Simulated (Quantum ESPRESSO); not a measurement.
**GdSe: which magnetic order is lowest**

A self-consistent run ends on one state, which hangs on the start. Several orders of GdSe are started in Quantum ESPRESSO and their energies compared.

Calculated with Quantum ESPRESSO 7.5; PBE with U = 6 eV on Gd f (atomic projectors); plane waves with SSSP 1.3 efficiency PBE potentials, no spin-orbit coupling.

Most raw output is cut from this account.

## Step 1: Set-up

The structure is cubic, space group Fm-3m (No. 225). The conventional cell has a = 5.771 Å, b = 5.771 Å, c = 5.771 Å, α = 90.00°, β = 90.00°, γ = 90.00°. Gd has 6 Se at 2.89 Å nearest. Nearest to Se lie 6 Gd at 2.89 Å. Farther neighbours and most contacts between anions are not listed.

The cell comes from the Crystallography Open Database.

## Step 2: Run 1, typed as ferro +

The signs are those of the starting moments on the seeded atoms, the atoms that are given a moment.

Input file pw.in:

```
&CONTROL
  calculation = 'scf'
  prefix = 'pwscf'
  outdir = './tmp'
  pseudo_dir = './pseudo'
  disk_io = 'nowf'
/
&SYSTEM
  ibrav = 0
  celldm(1) = 8
  nat = 2
  ntyp = 2
  ecutwfc = 50
  ecutrho = 400
  nbnd = 22
  occupations = 'smearing'
  smearing = 'fd'
  degauss = 0.00367493
  nspin = 2
  starting_magnetization(1) = 0.3889
  starting_magnetization(2) = 0
/
&ELECTRONS
  conv_thr = 4d-09
  electron_maxstep = 150
  mixing_beta = 0.3
/
ATOMIC_SPECIES
Gd    157.2500 Gd.paw.z_18.atompaw.wentzcovitch.v1.2.upf
Se     78.9710 Se_pbe_v1.uspp.F.UPF
CELL_PARAMETERS alat
   0.0000000000000    0.6816005915760    0.6816005915760
   0.6816005915760    0.0000000000000    0.6816005915760
   0.6816005915760    0.6816005915760    0.0000000000000
ATOMIC_POSITIONS crystal
Gd      0.0000000000    0.0000000000    0.0000000000
Se      0.5000000000    0.5000000000    0.5000000000
K_POINTS automatic
8 8 8 0 0 0
HUBBARD {atomic}
U Gd-4f 6.0000
```

On the command line:

```console
OMP_NUM_THREADS=1 mpirun -n 4 pw.x -nk 4 -in pw.in > pw.out
```

It took 19 s on 4 MPI ranks of Intel Xeon 6975P-C (Granite Rapids), shared host; peak memory 0.6 GiB; 76 s of CPU time.

Spin moment in the atom's sphere by atom:

```csv
atom,spin moment in the atom's sphere (μB)
Gd1,7.09
Se2,-0.04
```

Read from the output:

```yaml
smearing_term_ts: 0.007157 eV
magnetization: 7.266 μB
absolute_magnetization: 7.344 μB
final_state: ferromagnetic
```

Spin density in the ac plane of the conventional cell at fractional y = 0.000, with atoms of Gd and Se within 0.2 Å of it.

Ten even steps from '_' (-0.03 × 1e0 e/Å³) to '@' (9.59 × 1e0 e/Å³), each cell a mean:
```
%%--________________________..**
::..__________________________..
________________________________
________________________________
________________________________
________________________________
____________..--==::____________
____________::%%@@==____________
____________..**%%--____________
______________..::..____________
________________________________
________________________________
________________________________
________________________________
==::________________________..--
@@==________________________::%%
```
Columns run along a (5.8 Å), rows up along c (5.8 Å), edges of the conventional cell, whose origin can differ from the input's. Atoms in or near the plane, at fractional coordinates: Gd at (0.00, 0.00), Gd at (0.50, 0.50), Se at (0.50, 0.00), Se at (0.00, 0.50).

Valence density in the ac plane of the conventional cell at fractional y = 0.000, with atoms of Gd and Se within 0.2 Å of it. It is the smooth field of the valence electrons, not physical close to the nuclei.

Ten steps, logarithmic in the rise over the least value, from '_' (0 e/Å³) to '@' (12 e/Å³), each cell a mean:
```
@@%%++::..--==--==----::..==##@@
##**--....::--==--==--....::++##
==--..____..::------::______::==
....________....::..________....
::::..______..::::::________..::
==--::..__..--++**==::____::----
::----::..--**%%%%##==::..--==--
**::==::..==##@@@@%%**::::----==
==----::..==##@@@@%%++::..--==--
--==--....::++####**--....::--==
----::______::====--..____..::--
::..________........________....
::::________..::::::..______..::
**==::____::----==--::..__..--++
%%##==::..--==--::----::..--**%%
@@%%**::::----==**::==::..==##@@
```
Columns run along a (5.8 Å), rows up along c (5.8 Å), edges of the conventional cell, whose origin can differ from the input's. Atoms in or near the plane, at fractional coordinates: Gd at (0.00, 0.00), Gd at (0.50, 0.50), Se at (0.50, 0.00), Se at (0.00, 0.50).

## Step 3: Start 2: antiferro q=(0,0,1/2) +−

The cell is doubled to 4 atoms to hold this order. The wavevector q is in fractions of the reciprocal vectors of the crystal's primitive cell, as the cells of these inputs are built from it; moments change sign between cells as cos(2π q·R).

Input file pw.in:

```
&CONTROL
  calculation = 'scf'
  prefix = 'pwscf'
  outdir = './tmp'
  pseudo_dir = './pseudo'
  disk_io = 'nowf'
/
&SYSTEM
  ibrav = 0
  celldm(1) = 8
  nat = 4
  ntyp = 3
  ecutwfc = 50
  ecutrho = 400
  nbnd = 33
  occupations = 'smearing'
  smearing = 'fd'
  degauss = 0.00367493
  nspin = 2
  starting_magnetization(1) = 0.3889
  starting_magnetization(2) = -0.3889
  starting_magnetization(3) = 0
/
&ELECTRONS
  conv_thr = 8d-09
  electron_maxstep = 150
  mixing_beta = 0.3
/
ATOMIC_SPECIES
Gd1   157.2500 Gd.paw.z_18.atompaw.wentzcovitch.v1.2.upf
Gd2   157.2500 Gd.paw.z_18.atompaw.wentzcovitch.v1.2.upf
Se     78.9710 Se_pbe_v1.uspp.F.UPF
CELL_PARAMETERS alat
   0.0000000000000    0.6816005915760    0.6816005915760
   0.6816005915760    0.0000000000000    0.6816005915760
   1.3632011831519    1.3632011831519    0.0000000000000
ATOMIC_POSITIONS crystal
Gd1     0.0000000000    0.0000000000    0.0000000000
Gd2     0.0000000000    0.0000000000    0.5000000000
Se      0.5000000000    0.5000000000    0.2500000000
Se      0.5000000000    0.5000000000    0.7500000000
K_POINTS automatic
8 8 4 0 0 0
HUBBARD {atomic}
U Gd1-4f 6.0000
U Gd2-4f 6.0000
```

The job ended after 79 s (4 MPI ranks; peak memory 1.4 GiB; 5.2 min of CPU time).

Spin moment in the atom's sphere by atom:

```
atom  spin moment in the atom's sphere (μB)
 Gd1                                   7.12
 Gd2                                  -7.12
 Se3                                   0.00
 Se4                                   0.00
```

This step gave:

* smearing term TS: 0.01938 eV
* magnetization: 0 μB
* absolute magnetization: 14.80 μB
* final state: antiferromagnetic

Spin density in the ac plane at fractional y = 0.000, with atoms of Gd within 0.2 Å of it.

Values in units of 1e0 e/Å³, 24 rows by 14 columns, each cell a mean:
```
 8.7  7.1  3.2  0.6  0.1  0.0  0.0  0.0  0.0  0.0  0.0  0.2  1.8  5.6
 3.3  3.8  2.3  0.6  0.1  0.0  0.0  0.0  0.0  0.0  0.0  0.0  0.2  1.3
 0.4  0.7  0.6  0.2  0.1  0.0  0.0  0.0  0.0  0.0  0.0  0.0  0.0  0.1
 0.0  0.1  0.1  0.1  0.0  0.0  0.0  0.0  0.0  0.0  0.0  0.0  0.0  0.0
 0.0  0.0  0.0  0.0  0.0  0.0  0.0  0.0  0.0  0.0  0.0  0.0  0.0  0.0
 0.0  0.0  0.0  0.0  0.0  0.0  0.0  0.0  0.0  0.0  0.0  0.0  0.0  0.0
 0.0  0.0  0.0  0.0  0.0  0.0  0.0  0.0  0.0  0.0  0.0  0.0  0.0  0.0
 0.0  0.0  0.0  0.0  0.0  0.0  0.0  0.0  0.0  0.0  0.0  0.0  0.0  0.0
-0.1  0.0  0.0  0.0  0.0  0.0  0.0  0.0  0.0  0.0 -0.1 -0.1 -0.2 -0.1
-0.8 -0.2  0.0  0.0  0.0  0.0  0.0  0.0  0.0  0.0 -0.1 -0.7 -1.6 -1.7
-4.8 -1.8 -0.3  0.0  0.0  0.0  0.0  0.0  0.0  0.0 -0.2 -1.5 -4.3 -6.3
-9.8 -5.7 -1.7 -0.2  0.0  0.0  0.0  0.0  0.0  0.0 -0.1 -1.0 -4.4 -9.0
-8.7 -7.1 -3.2 -0.6 -0.1  0.0  0.0  0.0  0.0  0.0  0.0 -0.2 -1.8 -5.6
-3.3 -3.8 -2.3 -0.6 -0.1  0.0  0.0  0.0  0.0  0.0  0.0  0.0 -0.2 -1.3
-0.4 -0.7 -0.6 -0.2 -0.1  0.0  0.0  0.0  0.0  0.0  0.0  0.0  0.0 -0.1
 0.0 -0.1 -0.1 -0.1  0.0  0.0  0.0  0.0  0.0  0.0  0.0  0.0  0.0  0.0
 0.0  0.0  0.0  0.0  0.0  0.0  0.0  0.0  0.0  0.0  0.0  0.0  0.0  0.0
 0.0  0.0  0.0  0.0  0.0  0.0  0.0  0.0  0.0  0.0  0.0  0.0  0.0  0.0
 0.0  0.0  0.0  0.0  0.0  0.0  0.0  0.0  0.0  0.0  0.0  0.0  0.0  0.0
 0.0  0.0  0.0  0.0  0.0  0.0  0.0  0.0  0.0  0.0  0.0  0.0  0.0  0.0
 0.1  0.0  0.0  0.0  0.0  0.0  0.0  0.0  0.0  0.0  0.1  0.1  0.2  0.1
 0.8  0.2  0.0  0.0  0.0  0.0  0.0  0.0  0.0  0.0  0.1  0.7  1.6  1.7
 4.8  1.8  0.3  0.0  0.0  0.0  0.0  0.0  0.0  0.0  0.2  1.5  4.3  6.3
 9.8  5.7  1.7  0.2  0.0  0.0  0.0  0.0  0.0  0.0  0.1  1.0  4.4  9.0
```
Columns run along a (4.1 Å), rows up along c (8.2 Å). Atoms in or near the plane, at fractional coordinates: Gd at (0.00, 0.00), Gd at (0.00, 0.50).

Valence density in the ac plane at fractional y = 0.000, with atoms of Gd within 0.2 Å of it. It is the smooth field of the valence electrons, not physical close to the nuclei.

Ten steps, logarithmic in the rise over the least value, from '0' (0 e/Å³) to '9' (12 e/Å³), each cell a mean:
```
99852000001479
88753100000246
56542100000013
22321000000000
00000000000000
00000000000000
00000000000000
00000000001111
21000000012444
64200000024677
87420000014789
99741000013689
99852000001479
88753100000246
56542100000013
22321000000000
00000000000000
00000000000000
00000000000000
00000000001111
21000000012444
64200000024677
87420000014789
99741000013689
```
Columns run along a (4.1 Å), rows up along c (8.2 Å). Atoms in or near the plane, at fractional coordinates: Gd at (0.00, 0.00), Gd at (0.00, 0.50).

## Step 4: Run 3, typed as antiferro q=(0,1/2,1/2) +−

The cell is doubled to 4 atoms to hold this order.

pw.in, as its differences from that of step 3:

```diff
@@ -34,11 +34,11 @@
    0.0000000000000    0.6816005915760    0.6816005915760
-   0.6816005915760    0.0000000000000    0.6816005915760
-   1.3632011831519    1.3632011831519    0.0000000000000
+   1.3632011831519    0.0000000000000    1.3632011831519
+   1.3632011831519    0.6816005915760    0.6816005915760
 ATOMIC_POSITIONS crystal
 Gd1     0.0000000000    0.0000000000    0.0000000000
-Gd2     0.0000000000    0.0000000000    0.5000000000
-Se      0.5000000000    0.5000000000    0.2500000000
-Se      0.5000000000    0.5000000000    0.7500000000
+Gd2     0.0000000000    0.5000000000    0.0000000000
+Se      0.5000000000    0.0000000000    0.5000000000
+Se      0.5000000000    0.5000000000    0.5000000000
 K_POINTS automatic
-8 8 4 0 0 0
+8 4 8 0 0 0
 HUBBARD {atomic}
```

The job ended after 1.7 min (4 MPI ranks; peak memory 1.6 GiB; 6.7 min of CPU time).

Spin moment in the atom's sphere by atom:

| atom | spin moment in the atom's sphere (μB) |
| --- | --- |
| Gd1 | 7.07 |
| Gd2 | -7.07 |
| Se3 | 0.01 |
| Se4 | -0.01 |

This step gave:

```
smearing term TS       : 0.02094 eV
magnetization          : 0 μB
absolute magnetization : 14.52 μB
final state            : antiferromagnetic
```

## Step 5: Start 4: no spin polarisation

Input file pw.in:

```
&CONTROL
  calculation = 'scf'
  prefix = 'pwscf'
  outdir = './tmp'
  pseudo_dir = './pseudo'
  disk_io = 'nowf'
/
&SYSTEM
  ibrav = 0
  celldm(1) = 8
  nat = 2
  ntyp = 2
  ecutwfc = 50
  ecutrho = 400
  nbnd = 19
  occupations = 'smearing'
  smearing = 'fd'
  degauss = 0.00367493
/
&ELECTRONS
  conv_thr = 4d-09
  electron_maxstep = 150
  mixing_beta = 0.3
/
ATOMIC_SPECIES
Gd    157.2500 Gd.paw.z_18.atompaw.wentzcovitch.v1.2.upf
Se     78.9710 Se_pbe_v1.uspp.F.UPF
CELL_PARAMETERS alat
   0.0000000000000    0.6816005915760    0.6816005915760
   0.6816005915760    0.0000000000000    0.6816005915760
   0.6816005915760    0.6816005915760    0.0000000000000
ATOMIC_POSITIONS crystal
Gd      0.0000000000    0.0000000000    0.0000000000
Se      0.5000000000    0.5000000000    0.5000000000
K_POINTS automatic
8 8 8 0 0 0
HUBBARD {atomic}
U Gd-4f 6.0000
```

The job ended after 17 s (4 MPI ranks; peak memory 0.77 GiB).

This step gave:

* smearing term TS: 0.09737 eV
* final state: non-magnetic (no spin polarisation)

## Step 6: What a mistake does

One input was spoiled on purpose, to see how the program answers.

Input file pw.in:

```
&CONTROL
  calculation = 'scf'
  prefix = 'pwscf'
  outdir = './tmp'
  pseudo_dir = './pseudo'
  disk_io = 'nowf'
/
&SYSTEM
  ibrav = 0
  nat = 2
  ntyp = 3
  ecutwfc = 50
  ecutrho = 400
  nbnd = 22
  occupations = 'smearing'
  smearing = 'fd'
  degauss = 0.00367493
  nspin = 2
  starting_magnetization(1) = 0.3889
  starting_magnetization(2) = 0
/
&ELECTRONS
  conv_thr = 4d-09
  electron_maxstep = 100
  mixing_beta = 0.3
/
ATOMIC_SPECIES
Gd    157.2500 Gd.paw.z_18.atompaw.wentzcovitch.v1.2.upf
Se     78.9710 Se_pbe_v1.uspp.F.UPF
CELL_PARAMETERS angstrom
   0.0000000000    2.8855000000    2.8855000000
   2.8855000000    0.0000000000    2.8855000000
   2.8855000000    2.8855000000    0.0000000000
ATOMIC_POSITIONS crystal
Gd      0.0000000000    0.0000000000    0.0000000000
Se      0.5000000000    0.5000000000    0.5000000000
K_POINTS automatic
8 8 8 0 0 0
HUBBARD {atomic}
U Gd-4f 6.0000
```

It took 0.66 s on 4 MPI ranks; peak memory 0.08 GiB.

The input was rejected at the start.

The program's message: “card_atomic_species (5010): cannot read atomic specie from: CELL_PARAMETERS angstrom”

The fault put into the input: a wrong number of types.

## Step 7: Energies of the orders

An order is kept where moments of 0.15 μB or more survive with the typed signs; meshes match where a doubled cell samples the same k points as the first cell.

Orders:

```
                     start        final state  typed order kept  energy over the lowest (meV a seeded atom)  largest site moment (μB)  net moment (μB a cell of the first run)  mesh matched  CPU time (s)
                   ferro +      ferromagnetic               yes                                       17.96                     7.093                                    7.266           yes         75.57
  antiferro q=(0,0,1/2) +-  antiferromagnetic               yes                                           0                     7.123                                        0           yes           314
antiferro q=(0,1/2,1/2) +-  antiferromagnetic               yes                                       22.06                     7.075                                        0           yes         403.4
      no spin polarisation       non-magnetic                 -                                       10936                         0                                        0           yes         68.99
```

## Step 8: Couplings from the energies

E = −Σ J e·e over ordered pairs of unit vectors, so each pair counts twice. As many shells are taken as there are differences of energy, so the couplings are solved for and no residual tests the model; further shells are folded in, and shells whose pairs keep their relative signs in all orders cancel and are not probed. Couplings from the energies:

```csv
pair,distance (Å),neighbours an atom,J (meV)
Gd-Gd,4.081,12,0.2562
Gd-Gd,5.771,6,-1.753
```

## Step 9: Occupations of the corrected shells in the lowest state

Occupations of the Hubbard shells:

```csv
block,type,shell,spin,electrons,occupation numbers
1,Gd1,4f,up,7.01,1.001 1.001 1.001 1.002 1.002 1.002 1.002
1,Gd1,4f,down,0.0436,0.002 0.004 0.005 0.005 0.009 0.009 0.010
2,Gd2,4f,up,0.0436,0.002 0.004 0.005 0.005 0.009 0.009 0.010
2,Gd2,4f,down,7.01,1.001 1.001 1.001 1.002 1.002 1.002 1.002
```

## Step 10: Summary of results

| Property | Result |
| --- | --- |
| lowest state found | antiferromagnetic (from antiferro q=(0,0,1/2) +-) |
| largest site moment | 7.12 μB |
| next state with moments | ferromagnetic, 18.0 meV a seeded atom higher |
| state without moments (under the same U) | 10936 meV a seeded atom higher |
| J of the weightiest shell (Gd-Gd, 5.77 Å; E = −Σ J e·e, ordered pairs) | -1.75 meV |

Under a U the spinless run pays the Hubbard penalty of a partly filled shell, so its energy overstates what forming the moments gains. The largest moment changes by 0.67 % between the kept orders, as for well localised moments. Only these 4 starts were compared; other wavevectors, canted and longer-period orders were not. The 4f shell is half filled, so the spin-only picture is fair.

[Logs and program files are shortened in this print: banners, set-up blocks, solver, clock and traceback lines can be left out without a mark of their own.]

[Logs are printed without paths, hosts, clocks, repeated set-up lines and the standing remarks that a program may print on its own settings, such as how far it seeks lower states.]

[Hosts, paths, dates, database ids (printed as entryN), source tags and the programs' standing remarks are cut or masked in the printed files.]

[Where a cell is said to come from a database of computed structures, the database is the Materials Project.]
